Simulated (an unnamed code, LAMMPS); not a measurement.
## Glassy 56SiO2-11K2O-15CaO-11ZnO-7TiO2 (mol %) (74 atoms) in motion

Aim: follow glassy 56SiO2-11K2O-15CaO-11ZnO-7TiO2 (mol %) (74 atoms) for a short time with forces from DFT, then look at structure and electrons in the last frame.

Calculated with the unnamed code; Kohn-Sham DFT, PBE, PAW (set soft_2), plane waves.

## 1. The starting structure

The cell holds 74 atoms: 15 Si, 6 K, 4 Ca, 3 Zn, 2 Ti and 44 O. Cell: a = 10.207 Å, b = 10.207 Å, c = 10.207 Å, α = 90.0°, β = 90.0°, γ = 90.0°. 74 atoms (15 Si, 6 K, 4 Ca, 3 Zn, 2 Ti, 44 O) placed at random at 2.74 g/cm³, melted at 4000 K for 10 ps at fixed volume with the Morse and Coulomb pair potential with partial charges (Pedone, Malavasi, Menziani, Cormack and Segre, J. Phys. Chem. B 110, 11780 (2006)). Quenched from 4000 K to 300 K at 20 K/ps and fixed volume, held 10 ps at zero pressure.

Limits known from the start: The quench rate of 20 K/ps is orders of magnitude faster than experiment, which tends to freeze in extra defects. The network of bonds at the start is that of the classical potential that made the cell. Sampling is at Γ alone, for a cell whose shortest periodic width is 10 Å.

## 2. Making the structure

A classical potential supplies the starting structure, since it reaches far longer times than DFT.

This step: classical MD, Morse and Coulomb pair potential with partial charges (Pedone, Malavasi, Menziani, Cormack and Segre, J. Phys. Chem. B 110, 11780 (2006)) (LAMMPS 22 Jul 2025 - Update 4).

Input file in.lmp:

```
# melt-quench of Si15K6Ca4Zn3Ti2O44
units metal
atom_style charge
boundary p p p
region box block 0 10.3132 0 10.3132 0 10.3132
create_box 6 box
mass 1 28.0850   # Si
mass 2 39.0983   # K
mass 3 40.0780   # Ca
mass 4 65.3800   # Zn
mass 5 47.8670   # Ti
mass 6 15.9990   # O
create_atoms 1 random 15 87993 NULL overlap 1.5 maxtry 2000
create_atoms 2 random 6 88000 NULL overlap 1.5 maxtry 2000
create_atoms 3 random 4 88007 NULL overlap 1.5 maxtry 2000
create_atoms 4 random 3 88014 NULL overlap 1.5 maxtry 2000
create_atoms 5 random 2 88021 NULL overlap 1.5 maxtry 2000
create_atoms 6 random 44 88028 NULL overlap 1.5 maxtry 2000
pair_style hybrid/overlay pedone 5.5 coul/long 8.0
pair_coeff * * coul/long
pair_coeff 1 6 pedone 0.340554 2.006700 2.100000 1   # Si-O
pair_coeff 2 6 pedone 0.011612 2.062605 3.305308 5   # K-O
pair_coeff 3 6 pedone 0.030211 2.241334 2.923245 5   # Ca-O
pair_coeff 4 6 pedone 0.001221 3.150679 2.851850 1   # Zn-O
pair_coeff 5 6 pedone 0.024235 2.254703 2.708943 1   # Ti-O
pair_coeff 6 6 pedone 0.042395 1.379316 3.618701 22   # O-O
set type 1 charge 2.4
set type 2 charge 0.6
set type 3 charge 1.2
set type 4 charge 1.2
set type 5 charge 2.4
set type 6 charge -1.2
kspace_style pppm 1.0e-4
neigh_modify delay 0 every 1 check yes
# [... 19 lines left out ...]
fix md all nvt temp 4000 300 0.2
run 92500 post no
unfix md
thermo 1666
fix md all npt temp 300 300 0.2 iso 0 0 2
run 5000 post no
unfix md
write_dump all custom glass.dump id type xs ys zs modify sort id
```

Command:

```
$ lmp -in in.lmp -log none -nocite
```

Numbers of over 12 decimals in the logs are rounded to 6 here.

Output:

```text
LAMMPS (22 Jul 2025 - Update 4)
Created orthogonal box = (0 0 0) to (10.3132 10.3132 10.3132)
Created 15 atoms
Created 6 atoms
Created 4 atoms
Created 3 atoms
Created 2 atoms
Created 44 atoms
PPPM initialization ...
  G vector (1/distance) = 0.38744612
  grid = 12 12 12
  estimated relative force accuracy = 4.090855e-05
   Step          Time           Temp          PotEng         Press         Density
         0   0              0             -1.8727974      589620.03      2.7430174
        98   0.196          0             -13.761118      3250.5046      2.7430174
Minimization stats:
  Stopping criterion = energy tolerance
  Energy initial, next-to-last, final =
      -1.8727973683565  -13.7598393368915  -13.7611180418231
  Force two-norm initial, final = 259.49814 1.9599529
  Iterations, force evaluations = 98 135
   Step          Time           Temp          PotEng         Press         Density
[... 7 lines left out ...]
      2499   4.998          4088.4649     -13.279573      20892.277      2.7430174
      3332   6.664          3872.8256     -13.316684      32582.744      2.7430174
      4165   8.33           4391.4884     -13.169454      79303.98       2.7430174
      4998   9.996          3380.3357     -13.204637      21546.557      2.7430174
      5831   11.662         3606.3198     -13.273508      33174.814      2.7430174
[... 1 line left out ...]
   Step          Time           Temp          PotEng         Press         Density
[... 12 lines left out ...]
   Step          Time           Temp          PotEng         Press         Density
[... 1 line left out ...]
     99960   199.92         288.08459     -13.885396      8292.3012      2.8339953
    101626   203.252        301.598       -13.874024     -7633.2592      2.7964815
    103292   206.584        313.46092     -13.877913      2865.8115      2.8123858
    103500   207            289.98186     -13.886078      1138.9116      2.8296304
```

## 3. Dynamics at 300 K

A Nosé–Hoover thermostat steers the temperature while disturbing the dynamics little. The time step is 1.0 fs.

Input file input.yaml:

```yaml
crystal:
  lattice:
    - [10.20688, 0.0, 0.0]
    - [0.0, 10.20688, 0.0]
    - [0.0, 0.0, 10.20688]
  atoms:
    - { symbol: Si, position: [0.442, 0.73706, 0.35994] }
    - { symbol: Si, position: [0.16683, 0.64639, 0.31393] }
    - { symbol: Si, position: [0.47168, 0.13615, 0.50954] }
    - { symbol: Si, position: [0.99495, 0.12124, 0.64351] }
    - { symbol: Si, position: [0.1379, 0.2785, 0.86349] }
    - { symbol: Si, position: [0.73511, 0.73314, 0.68222] }
    - { symbol: Si, position: [0.8343, 0.49686, 0.03948] }
    - { symbol: Si, position: [0.21585, 0.0498, 0.04634] }
    - { symbol: Si, position: [0.13822, 0.53728, 0.59956] }
    - { symbol: Si, position: [0.0914, 0.57704, 0.89898] }
    - { symbol: Si, position: [0.45776, 0.86304, 0.62872] }
    - { symbol: Si, position: [0.38532, 0.36341, 0.70114] }
    - { symbol: Si, position: [0.57823, 0.5319, 0.85533] }
    - { symbol: Si, position: [0.87274, 0.93717, 0.86378] }
    - { symbol: Si, position: [0.60826, 0.88278, 0.14552] }
    - { symbol: K, position: [0.16419, 0.86685, 0.73247] }
    - { symbol: K, position: [0.83579, 0.39529, 0.68792] }
    - { symbol: K, position: [0.18954, 0.27205, 0.36258] }
    - { symbol: K, position: [0.35598, 0.44094, 0.12188] }
    - { symbol: K, position: [0.47564, 0.07414, 0.87142] }
    - { symbol: K, position: [0.77089, 0.91353, 0.40108] }
    - { symbol: Ca, position: [0.68395, 0.21619, 0.05329] }
    - { symbol: Ca, position: [0.88859, 0.56913, 0.39611] }
    - { symbol: Ca, position: [0.94004, 0.12497, 0.08338] }
    - { symbol: Ca, position: [0.19514, 0.95172, 0.37256] }
    - { symbol: Zn, position: [0.46852, 0.16475, 0.20998] }
    - { symbol: Zn, position: [0.63162, 0.47445, 0.30058] }
    - { symbol: Zn, position: [0.93652, 0.78631, 0.11513] }
    - { symbol: Ti, position: [0.36533, 0.76036, 0.94458] }
    - { symbol: Ti, position: [0.77268, 0.23238, 0.42047] }
    - { symbol: O, position: [0.12058, 0.14334, 0.95109] }
    - { symbol: O, position: [0.4321, 0.27019, 0.57917] }
    - { symbol: O, position: [0.28282, 0.47652, 0.65329] }
    - { symbol: O, position: [0.60875, 0.82048, 0.62657] }
    - { symbol: O, position: [0.29724, 0.72793, 0.28405] }
    - { symbol: O, position: [0.78427, 0.04235, 0.93258] }
    - { symbol: O, position: [0.13487, 0.42214, 0.91787] }
    - { symbol: O, position: [0.83067, 0.71681, 0.56907] }
    - { symbol: O, position: [0.56057, 0.33104, 0.20346] }
    - { symbol: O, position: [0.45097, 0.01668, 0.60954] }
    - { symbol: O, position: [0.62668, 0.14718, 0.46717] }
    - { symbol: O, position: [0.20244, 0.67143, 0.95239] }
    - { symbol: O, position: [0.33447, 0.15409, 0.06814] }
    - { symbol: O, position: [0.78944, 0.81667, 0.80634] }
    - { symbol: O, position: [0.13489, 0.02815, 0.17535] }
    - { symbol: O, position: [0.16415, 0.63774, 0.48024] }
    - { symbol: O, position: [0.69784, 0.49644, 0.95351] }
    - { symbol: O, position: [0.83603, 0.17707, 0.2697] }
    - { symbol: O, position: [0.50351, 0.59988, 0.36503] }
    - { symbol: O, position: [0.88073, 0.34677, 0.01618] }
    - { symbol: O, position: [0.11887, 0.07537, 0.55866] }
    - { symbol: O, position: [0.98102, 0.8872, 0.95498] }
    - { symbol: O, position: [0.65505, 0.61221, 0.74017] }
    - { symbol: O, position: [0.74106, 0.39569, 0.4435] }
    - { symbol: O, position: [0.542, 0.83006, 0.28858] }
    - { symbol: O, position: [0.87998, 0.16971, 0.54607] }
    - { symbol: O, position: [0.76239, 0.84852, 0.14888] }
    - { symbol: O, position: [0.79946, 0.53868, 0.18268] }
    - { symbol: O, position: [0.28015, 0.92292, 0.98066] }
    - { symbol: O, position: [0.95026, 0.58465, 0.97967] }
    - { symbol: O, position: [0.46278, 0.60723, 0.91308] }
    - { symbol: O, position: [0.14791, 0.50511, 0.25453] }
    - { symbol: O, position: [0.50676, 0.40864, 0.79226] }
    - { symbol: O, position: [0.03895, 0.44457, 0.53461] }
    - { symbol: O, position: [0.51388, 0.8225, 0.03692] }
    - { symbol: O, position: [0.38878, 0.10838, 0.3751] }
    - { symbol: O, position: [0.58298, 0.03843, 0.14925] }
    - { symbol: O, position: [0.38778, 0.80372, 0.49452] }
    - { symbol: O, position: [0.04177, 0.72851, 0.27435] }
    - { symbol: O, position: [0.08431, 0.60385, 0.74267] }
    - { symbol: O, position: [0.29034, 0.27035, 0.79943] }
    - { symbol: O, position: [0.39304, 0.81646, 0.7607] }
    - { symbol: O, position: [0.93764, 0.01026, 0.73391] }
    - { symbol: O, position: [0.04251, 0.24444, 0.74592] }
kpoints:
  mp_grid: { grid: [1, 1, 1] }
hamiltonian:
  xc: pbe
scf:
  occupations: { method: gaussian, width: 0.05 }
output:
  forces: true
md:
  timestep: 1.0
  n_steps: 291
  ensemble: nvt_nose_hoover
  temperature: 300
  initial_velocities: maxwell_boltzmann
  seed: 1040
```

Command:

```
$ dft run input.yaml --threads 4 --pin off --max-ram 8192MiB --backend cpu --events-out ev --progress --plain --runs-dir out
```

Output:

```text
Warning: md: disabling space-group detection — thermal motion breaks the input geometry's symmetry, so no spatial operation reduces the k-mesh or symmetrises the density; time reversal is kept, so that k and −k are solved as one point where they differ and the mesh holds both, and exact exchange and, on two spinor components, a DFT+U term hold to it where the run has them: [...]
Engine: dft, aarch64-unknown-linux-gnu
Pseudopotentials: kind: paw
Pseudopotential: Si, paw, valence charge 4, recommended cutoff 420 eV (normal), Si.paw
Pseudopotential: K, paw, valence charge 9, recommended cutoff 420 eV (normal), K.paw
Pseudopotential: Ca, paw, valence charge 10, recommended cutoff 420 eV (normal), Ca.paw
Pseudopotential: Zn, paw, valence charge 12, recommended cutoff 420 eV (normal), Zn.paw
Pseudopotential: Ti, paw, valence charge 12, recommended cutoff 420 eV (normal), Ti.paw
Pseudopotential: O, paw, valence charge 6, recommended cutoff 420 eV (normal), O.paw
Functional definition: PBE
  parameter kappa = 0.804
  parameter beta = 0.066725
  exchange = pbe_x(kappa = kappa, mu = beta*pi^2/3)
  correlation = pbe_c(beta = beta)
Crystal: 74 atoms, lattice volume = 1063.357 Å³
Basis set: ecut = 420 eV, 20719 PW (Γ), exchange–correlation on 144×144×144 points (8 copies of the dense FFT grid, shifted against one another)
Bands: 313, of which v1, the nominal top of the filled ones, is band 239 counted from 1 (238 counted from 0)
Symmetry: 1 space group operations
k-points: 1
Non-local potential: Si, projectors of the file, l = 0: 2, l = 1: 2, l = 2: 2
Non-local potential: K, projectors of the file, l = 0: 3, l = 1: 2, l = 2: 2
Non-local potential: Ca, projectors of the file, l = 0: 3, l = 1: 2, l = 2: 2
Non-local potential: Zn, projectors of the file, l = 0: 2, l = 1: 2, l = 2: 3, l = 3: 1
Non-local potential: Ti, projectors of the file, l = 0: 3, l = 1: 2, l = 2: 3, l = 3: 1
Non-local potential: O, projectors of the file, l = 0: 2, l = 1: 2, l = 2: 1
PAW form: soft (Blöchl's): semilocal exchange-correlation on the pseudo side does not see the compensation charge
PAW one-centre angular grid: Si, 110 points (default); XC on 64 Gauss nodes
PAW one-centre angular grid: K, 110 points (default); XC on 64 Gauss nodes
PAW one-centre angular grid: Ca, 110 points (default); XC on 64 Gauss nodes
PAW one-centre angular grid: Zn, 590 points (default); XC on 64 Gauss nodes
PAW one-centre angular grid: Ti, 590 points (default); XC on 64 Gauss nodes
PAW one-centre angular grid: O, 110 points (default); XC on 64 Gauss nodes
Initial density: superposition of atomic densities (neutral atoms: chi_scale 0, normalization atom), corrected by the library's trained network
Initial wavefunctions: pseudopotential atomic-orbital guess
Functional: x = pbe(κ = 0.804, μ = 0.219515), c = pbe(β = 0.066725)
SCF iter   1: F=—  HF=-66030.885119 eV  |F-HF|=—  |Δ(HF+E_count)|=         —  Δρ=2.57e-3  dr2=9.85e-2  ethr=1.77e-3  ⟨swp⟩=6.0  Hψ=1366  notcnv=0  defer=64
preconditioner: auto → Resta (q_TF=auto, 2.388 Å⁻¹)  ε∞=3.6  [insulator: Δε(μ)=2.437 eV  Ē_g=14.741 eV  σ=0.050 eV  W_gap=1.00  n_scr=250 (ndim 8)  ℏωp=23.9 eV  f_vac=0.134  D(μ)=0.00/eV (n_scr^D=0)  ε∞_Penn≈3.6]
SCF iter   2: F=—  HF=-66030.875347 eV  |F-HF|=—  |Δ(HF+E_count)|=   9.77e-3  Δρ=1.41e-3  dr2=2.25e-2  ethr=2.06e-5  ⟨swp⟩=2.0  Hψ=550  notcnv=0  defer=69
SCF iter   3: F=—  HF=-66030.874939 eV  |F-HF|=—  |Δ(HF+E_count)|=   4.08e-4  Δρ=6.49e-4  dr2=7.61e-3  ethr=4.71e-6  ⟨swp⟩=2.0  Hψ=411  notcnv=0  defer=69
SCF iter   4: F=—  HF=-66030.874617 eV  |F-HF|=—  |Δ(HF+E_count)|=   3.22e-4  Δρ=3.72e-4  dr2=1.90e-3  ethr=1.59e-6  ⟨swp⟩=2.0  Hψ=486  notcnv=0  defer=69
SCF iter   5: F=—  HF=-66030.874374 eV  |F-HF|=—  |Δ(HF+E_count)|=   2.43e-4  Δρ=1.79e-4  dr2=4.34e-4  ethr=3.98e-7  ⟨swp⟩=2.0  Hψ=481  notcnv=0  defer=69
[...]
md step     5: t =     5.00 fs  T =   422.9 K  F+E_penalty+E_count = -66032.04660580 eV  E_kin = 3.990106 eV  conserved = -66028.05568559 eV  (4 SCF iters)
md step     7: t =     7.00 fs  T =   474.5 K  F+E_penalty+E_count = -66032.53806099 eV  E_kin = 4.476980 eV  conserved = -66028.05807193 eV  (4 SCF iters)
md step     9: t =     9.00 fs  T =   494.3 K  F+E_penalty+E_count = -66032.72849763 eV  E_kin = 4.663868 eV  conserved = -66028.05715726 eV  (3 SCF iters)
md step    11: t =    11.00 fs  T =   486.2 K  F+E_penalty+E_count = -66032.65675531 eV  E_kin = 4.587965 eV  conserved = -66028.05444134 eV  (4 SCF iters)
md step    13: t =    13.00 fs  T =   466.5 K  F+E_penalty+E_count = -66032.47722786 eV  E_kin = 4.402047 eV  conserved = -66028.05193422 eV  (4 SCF iters)
md step    15: t =    15.00 fs  T =   450.9 K  F+E_penalty+E_count = -66032.33937592 eV  E_kin = 4.254805 eV  conserved = -66028.05082258 eV  (4 SCF iters)
md step    17: t =    17.00 fs  T =   446.7 K  F+E_penalty+E_count = -66032.31165983 eV  E_kin = 4.214686 eV  conserved = -66028.05121153 eV  (4 SCF iters)
md step    19: t =    19.00 fs  T =   451.4 K  F+E_penalty+E_count = -66032.37098794 eV  E_kin = 4.258988 eV  conserved = -66028.05250934 eV  (4 SCF iters)
md step    21: t =    21.00 fs  T =   456.7 K  F+E_penalty+E_count = -66032.43854690 eV  E_kin = 4.309587 eV  conserved = -66028.05380718 eV  (4 SCF iters)
md step    23: t =    23.00 fs  T =   454.5 K  F+E_penalty+E_count = -66032.43573975 eV  E_kin = 4.288744 eV  conserved = -66028.05429593 eV  (4 SCF iters)
md step    25: t =    25.00 fs  T =   441.9 K  F+E_penalty+E_count = -66032.33504143 eV  E_kin = 4.169696 eV  conserved = -66028.05363359 eV  (4 SCF iters)
[...]
md step   283: t =   283.00 fs  T =   341.6 K  F+E_penalty+E_count = -66034.49217782 eV  E_kin = 3.223508 eV  conserved = -66028.05802981 eV  (4 SCF iters)
md step   285: t =   285.00 fs  T =   333.3 K  F+E_penalty+E_count = -66034.43063609 eV  E_kin = 3.144725 eV  conserved = -66028.05765405 eV  (4 SCF iters)
md step   287: t =   287.00 fs  T =   323.5 K  F+E_penalty+E_count = -66034.35559728 eV  E_kin = 3.052806 eV  conserved = -66028.05733450 eV  (3 SCF iters)
md step   289: t =   289.00 fs  T =   314.5 K  F+E_penalty+E_count = -66034.28722446 eV  E_kin = 2.967849 eV  conserved = -66028.05723165 eV  (4 SCF iters)
md step   291: t =   291.00 fs  T =   307.1 K  F+E_penalty+E_count = -66034.23298450 eV  E_kin = 2.897349 eV  conserved = -66028.05732337 eV  (9 SCF iters)
SCF converged after 9 iterations
Free energy (F): -66034.232985 eV
Harris-Foulkes:  -66034.232984 eV  (|F-HF|=5.95e-9)
Internal energy: -66034.232985 eV  (E = F + TS)
E sigma→0 (E₀):  -66034.232985 eV
Fermi energy:    5.449982 eV
--- Per-component energies (eV) ---
  E_band       = -2657.617943
  E_kinetic    = 12054.087700
  E_local      = -37098.498203  (includes V_loc(G=0)·N_el)
  E_nonlocal   = 4664.882090
  E_hartree    = 14150.887485
  E_xc         = -6074.975638
  E_vxc        = -6963.564913  (∫ρ·V_xc dr)
  E_paw        = -30383.953973  (= ΣΔE_a)
  E_vpaw       = -3616.411522  (= ΣTr[D̂ρ^β])
  E_aug_tail   = 0.109565  (compensation charges beyond the density's cutoff)
  E_ewald      = -23346.772010
  E_smearing   = -0.000000  (= −TS)
  E_closure    = -0.000000  (closes the sum)
  Σ components = -66034.232985   (vs F -66034.232985, Δ=0.00e0)
--- Forces (eV/Å), atoms counted from 1 ---
  atom   1  Si    -0.00660088    -0.42283953     0.62321394
  atom   2  Si    -0.24579796    -0.66888966     0.27236310
  atom   3  Si    -1.01272749     0.65932283     0.49770794
  atom   4  Si     2.03368440    -0.13940659     2.07706259
  atom   5  Si    -1.02796199    -0.30435905    -1.15740025
  atom   6  Si    -0.01767598    -0.58497509     1.05952536
  atom   7  Si     0.92641746    -0.32859451    -1.54952608
  atom   8  Si     0.88415524     0.76729450     0.77118457
  atom   9  Si     0.91280657    -0.22439913    -0.57365541
  atom  10  Si    -1.68816574    -1.03291421    -0.84241064
  atom  11  Si     0.06716263    -2.56521458    -1.27032552
  atom  12  Si     0.05911108    -0.11791370    -0.52955266
  atom  13  Si     2.47486485     0.19687235     0.30678040
  atom  14  Si    -0.00403503    -0.68953600     1.13147669
[...]
atom  73  O      0.78837612    -0.12105059    -1.50487407
  atom  74  O      0.24451261    -0.63539120     0.34393932
  max |Σ_I F_I| component: 1.48e-4 eV/Å
--- MD trajectory: 291 steps, t = 0.0 → 291.0 fs ---
  final state: T = 307.1 K   F+E_penalty+E_count = -66034.23298450 eV   E_kin = 2.897349 eV
  conserved energy: peak-to-peak 1.362e-2 eV (1.841e-4 eV/atom) over 291.0 fs
```

Wall time 28 min (4 threads of Arm Neoverse V2, shared host); peak memory 1.4 GiB; 1.7 h of CPU time.

The program notes that it switched symmetry off.

The trajectory, sampled:

| time (fs) | T (K) | potential (meV/atom) | conserved (meV/atom) |
| --- | --- | --- | --- |
| 0.0 | 300 | 0.0 | 0.00 |
| 19.0 | 451 | -20.2 | -0.10 |
| 39.0 | 465 | -24.9 | -0.12 |
| 58.0 | 489 | -32.7 | -0.13 |
| 78.0 | 406 | -27.3 | -0.09 |
| 97.0 | 398 | -30.1 | -0.12 |
| 116.0 | 384 | -31.2 | -0.12 |
| 136.0 | 393 | -35.2 | -0.16 |
| 155.0 | 400 | -39.1 | -0.15 |
| 175.0 | 359 | -37.4 | -0.14 |
| 194.0 | 318 | -35.3 | -0.14 |
| 213.0 | 314 | -37.3 | -0.15 |
| 233.0 | 320 | -40.5 | -0.15 |
| 252.0 | 306 | -40.9 | -0.15 |
| 272.0 | 316 | -44.2 | -0.15 |
| 291.0 | 307 | -45.4 | -0.16 |

Mean square displacement from the first frame to the last: Si 0.047 Å², K 0.23 Å², Ca 0.056 Å², Zn 0.042 Å², Ti 0.030 Å², O 0.11 Å².

Mean square displacement against time lag:

| time lag (fs) | Ca (Å²) | K (Å²) | O (Å²) | Si (Å²) | Ti (Å²) | Zn (Å²) |
| --- | --- | --- | --- | --- | --- | --- |
| 1.0 | 2.1e-5 | 2.6e-5 | 5.8e-5 | 3.7e-5 | 1.6e-5 | 1.1e-5 |
| 7.0 | 0.00104 | 0.00126 | 0.00273 | 0.00173 | 7.5e-4 | 5.2e-4 |
| 13.0 | 0.00355 | 0.00433 | 0.00841 | 0.00512 | 0.00242 | 0.00179 |
| 25.0 | 0.0125 | 0.0156 | 0.0221 | 0.0113 | 0.00713 | 0.00637 |
| 31.0 | 0.0185 | 0.0235 | 0.0286 | 0.0128 | 0.00956 | 0.00949 |
| 37.0 | 0.0252 | 0.0327 | 0.0350 | 0.0138 | 0.0118 | 0.0130 |
| 43.0 | 0.0323 | 0.0428 | 0.0411 | 0.0149 | 0.0140 | 0.0168 |
| 49.0 | 0.0395 | 0.0537 | 0.0466 | 0.0163 | 0.0160 | 0.0208 |
| 61.0 | 0.0538 | 0.0766 | 0.0548 | 0.0193 | 0.0200 | 0.0288 |
| 67.0 | 0.0606 | 0.0882 | 0.0582 | 0.0211 | 0.0219 | 0.0326 |
| 73.0 | 0.0668 | 0.0995 | 0.0619 | 0.0230 | 0.0235 | 0.0362 |
| 79.0 | 0.0726 | 0.110 | 0.0656 | 0.0249 | 0.0250 | 0.0395 |
| 85.0 | 0.0779 | 0.121 | 0.0692 | 0.0265 | 0.0264 | 0.0426 |
| 97.0 | 0.0869 | 0.139 | 0.0754 | 0.0293 | 0.0288 | 0.0482 |
| 103.0 | 0.0906 | 0.147 | 0.0781 | 0.0307 | 0.0298 | 0.0508 |
| 109.0 | 0.0937 | 0.154 | 0.0803 | 0.0319 | 0.0306 | 0.0535 |
| 115.0 | 0.0964 | 0.160 | 0.0819 | 0.0327 | 0.0312 | 0.0561 |
| 121.0 | 0.0985 | 0.166 | 0.0827 | 0.0330 | 0.0317 | 0.0588 |
| 133.0 | 0.101 | 0.175 | 0.0828 | 0.0334 | 0.0329 | 0.0641 |
| 139.0 | 0.102 | 0.179 | 0.0828 | 0.0342 | 0.0335 | 0.0666 |
| 146.0 | 0.102 | 0.183 | 0.0827 | 0.0355 | 0.0341 | 0.0694 |

Over the second half of 291 fs the temperature averages 339 K, falling from about 379 to 331 K (means over the first and last quarter of that half). The conserved energy stays within 0.18 meV/atom, peak to peak. From first frame to last K has the largest mean square displacement, 0.23 Å² at the end; the farthest move is 0.82 Å. The count of bonds goes from 156 in the first frame to 158 in the last, by one set of cutoffs: 6 pairs passed out of them and 8 came within. The run spans 0.29 ps, too short for its means to be equilibrium values.

[end of part 1 of 3]

[Logs are printed without paths, hosts, clocks, repeated set-up lines and the standing remarks that a program may print on its own settings, such as how far it seeks lower states.]

[Hosts, paths, dates, database ids (printed as entryN), source tags and the programs' standing remarks are cut or masked in the printed files.]
